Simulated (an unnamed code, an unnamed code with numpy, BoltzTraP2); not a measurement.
# Strain and the band edges of Cs2O, part 2 of 2

What does a small strain do to the gap and valleys of Cs2O? The cell was relaxed beforehand at this level; its volume lies 9.5 % under that of the starting entry.

unnamed code; DFT LDA, scalar-relativistic, plane waves, PAW.

So far. Step 5 (Strained cell: uniform, -0.5 %): The pressure is 0.24 GPa.

### Step 8. Strained cell: along z, +0.5 %

A stretch along z gives the potentials and stresses for that axis.

The cell differs from the one that the last finished run ended in (a 6.871 → 6.905 Å, b 6.871 → 6.905 Å, c 6.874 → 6.905 Å).

input.yaml reads:

```yaml
crystal:
  lattice:
    - [2.0021036074, 1.1559148862, 6.5060206855]
    - [-2.0021036074, 1.1559148862, 6.5060206855]
    - [0.0, -2.3118302838, 6.5060205938]
  atoms:
    - { symbol: Cs, position: [0.2555401197, 0.2555401197, 0.2555401197] }
    - { symbol: Cs, position: [0.7444598803, 0.7444598803, 0.7444598803] }
    - { symbol: O, position: [1.0, 0.0, 0.0] }
kpoints:
  mp_grid: { grid: [6, 6, 6] }
hamiltonian:
  xc: lda
scf:
  occupations: { method: gaussian, width: 0.01 }
  n_extra_bands: 6
output:
  forces: true
  stress: true
  eigenvalues: true
  eigenstates:
    kpoints: [[0.0, 0.0, 0.0], [0.0, 0.0, 0.5], [0.0, 0.5, 0.0], [0.5, 0.0, 0.0]]
  write_potential: true
  volumetric_format: npy
relax:
  adjacent_minimum: "off"
  f_tol: 0.002
  max_steps: 30
```

Started as:

```console
> dft run input.yaml --threads 2 --pin off --max-ram 5120MiB --backend cpu --events-out ev --progress --plain --runs-dir out
```

Numbers of over 12 decimals in the logs are rounded to 6 here.

What it wrote:

```text
[...]
Crystal: 3 atoms, lattice volume = 90.340 Å³
Basis set: ecut = 420 eV, 1779 PW (Γ), FFT grids on a1−a2, a2, −a2+a3
Bands: 18, of which v1, the nominal top of the filled ones, is band 12 counted from 1 (11 counted from 0)
Symmetry: 12 space group operations
[...]
k-points: 32 of 216
[...]
k-point 31: bands = [... 8 lower, -0.6267, 5.5599, 5.9851, 5.9851, 9.2716, 9.7233, 11.2238, 12.2381, ... 2 higher]
--- Relaxed structure (4 steps of the walk, 3 accepted, 0 SCFs on fresh bases) ---
  F+E_penalty+E_count = -11565.92503303 eV   max|allowed force component| = 2.430e-4 eV/Å
  atoms:
    - { symbol: Cs, position: [0.255850, 0.255850, 0.255850] }
    - { symbol: Cs, position: [0.744150, 0.744150, 0.744150] }
    - { symbol: O, position: [1.000000, 0.0, 0.0] }
[key lines of the parts left out:]
SCF converged after 4 iterations
Free energy (F): -11565.925033 eV
Fermi energy:    7.285738 eV
P = ⅓ Tr σ = -0.0521 GPa (-0.521 kbar)
```

Wall time 6.4 s (2 threads of Arm Neoverse V2, shared host); peak memory 0.35 GiB; 12 s of CPU time.

From the run's Fermi level; bands 1 to 12 are filled. Levels at the listed points:

```tsv
k1	k2	k3	band 10 (eV)	band 11 (eV)	band 12 (eV)	band 13 (eV)	band 14 (eV)	band 15 (eV)
0	0	0	-1.655	-1.314	-1.314	0.6375	3.067	4.692
0	0	0.5	-1.316	-0.9281	-0.6376	2.509	2.667	3.398
0	0.5	0	-1.316	-0.9281	-0.6376	2.509	2.667	3.398
0.5	0	0	-1.316	-0.9281	-0.6376	2.509	2.667	3.398
```

### Step 9. Strained cell: along z, -0.5 %

The same strain reversed: the difference of the two runs gives the linear term.

The cell differs from the one that the last finished run ended in (a 6.905 → 6.844 Å, b 6.905 → 6.844 Å, c 6.905 → 6.844 Å, α 33.7 → 34.0°, β 33.7 → 34.0°, γ 33.7 → 34.0°).

input.yaml, as its differences from that of step 8:

```diff
@@ -2,5 +2,5 @@
   lattice:
-    - [2.0021036074, 1.1559148862, 6.5060206855]
-    - [-2.0021036074, 1.1559148862, 6.5060206855]
-    - [0.0, -2.3118302838, 6.5060205938]
+    - [2.0021036074, 1.1559148862, 6.4412841613]
+    - [-2.0021036074, 1.1559148862, 6.4412841613]
+    - [0.0, -2.3118302838, 6.4412840704]
   atoms:
```

What it wrote:

```text
[...]
Crystal: 3 atoms, lattice volume = 89.441 Å³
Basis set: ecut = 420 eV, 1761 PW (Γ), FFT grids on a1−a2, a2, −a2+a3
Bands: 18, of which v1, the nominal top of the filled ones, is band 12 counted from 1 (11 counted from 0)
Symmetry: 12 space group operations
[...]
k-points: 32 of 216
[...]
k-point 31: bands = [... 8 lower, -0.5405, 5.6498, 6.0724, 6.0724, 9.4578, 9.8227, 11.3695, 12.3135, ... 2 higher]
--- Relaxed structure (4 steps of the walk, 3 accepted, 0 SCFs on fresh bases) ---
  F+E_penalty+E_count = -11565.92501738 eV   max|allowed force component| = 3.064e-4 eV/Å
  atoms:
    - { symbol: Cs, position: [0.255237, 0.255237, 0.255237] }
    - { symbol: Cs, position: [0.744763, 0.744763, 0.744763] }
    - { symbol: O, position: [1.0, 5.551115123125783e-17, 5.551115123125783e-17] }
[key lines of the parts left out:]
SCF converged after 4 iterations
Free energy (F): -11565.925017 eV
Fermi energy:    7.412234 eV
P = ⅓ Tr σ = 0.0582 GPa (0.582 kbar)
```

Run time: 6.2 s. Hardware: 2 threads; peak memory 0.35 GiB; 12 s of CPU time.

From the run's Fermi level; bands 1 to 12 are filled. Levels at the listed points:

```tsv
k1	k2	k3	band 10 (eV)	band 11 (eV)	band 12 (eV)	band 13 (eV)	band 14 (eV)	band 15 (eV)
0	0	0	-1.695	-1.355	-1.355	0.6609	3.03	4.624
0	0	0.5	-1.356	-0.9589	-0.661	2.517	2.669	3.376
0	0.5	0	-1.356	-0.9589	-0.661	2.517	2.669	3.376
0.5	0	0	-1.356	-0.9589	-0.661	2.517	2.669	3.376
```

### Step 10. Deformation potentials

Levels of different cells share no zero. Differences between bands need none; single edges are taken against no reference.

This step: DFT LDA, scalar-relativistic, plane waves, PAW (unnamed code with numpy post-processing).

Numbers from this step:

- modulus for uniform scaling (Voigt): 15.1 GPa
- longitudinal constants: 30.3, 30.3, 15.5 GPa, along x, y and z of the run's Cartesian frame, ions relaxed
- volume deformation potential of the gap: -4.775 eV, dE_gap/dlnV

Central differences at +-0.005; hydro per unit volume strain; mean over a degenerate set; potential at the nuclei: smooth potential under a Gaussian of 0.2 Å, mean over atoms; neither reference gives absolute potentials. Deformation, by row:

```tsv
strain	band	point	kx (Å⁻¹)	ky (Å⁻¹)	kz (Å⁻¹)	dE/d(strain), from the electrostatic potential at the nuclei (eV)	the same from the deepest semicore band (eV)	lowest branch less the mean (eV)	highest branch less the mean (eV)
hydro	conduction	Γ	0	0	0	-	-	-	-
hydro	valence	L	0	0.906	-0.162	-	-	-	-
xx	conduction	Γ	0	0	0	-	-	-	-
xx	valence	L	0	0.906	-0.162	-	-	-	-
zz	conduction	Γ	0	0	0	-	-	-	-
zz	valence	L	0	0.906	-0.162	-	-	-	-
```

One per cent more volume, by uniform scaling, moves the gap of 1.30 eV by -48 meV.

### Step 11. What came out

```yaml
modulus_for_uniform_scaling_voigt: 15.1 GPa
longitudinal_constants: 30.3, 30.3, 15.5 GPa, along x, y and z of the run's Cartesian frame, ions relaxed
volume_deformation_potential_of_the_gap: -4.775 eV, dE_gap/dlnV
```

In words: The gap changes by -4.78 eV per unit of uniform volume strain; no pressure coefficient is given, since the simple scheme used here fails for monoclinic and triclinic cells, for very soft cells and where levels near the edge can cross. Uniform shrinking of the cell opens the gap. Differences between bands need no reference. Shifts of a single edge depend on the reference, and the one used here is not absolute. Spin–orbit coupling is left out, which can shift and split bands of the heavier elements. Heavy hole masses rest on level differences of a few meV, which the changing plane-wave count disturbs at this cutoff; they can be off by a quarter.

[Launcher and loader lines and one remark on files are left out of these logs.]

[Logs are printed without paths, hosts, clocks, repeated set-up lines and the standing remarks that a program may print on its own settings, such as how far it seeks lower states.]

[Hosts, paths, dates, database ids (printed as entryN), source tags and the programs' standing remarks are cut or masked in the printed files.]
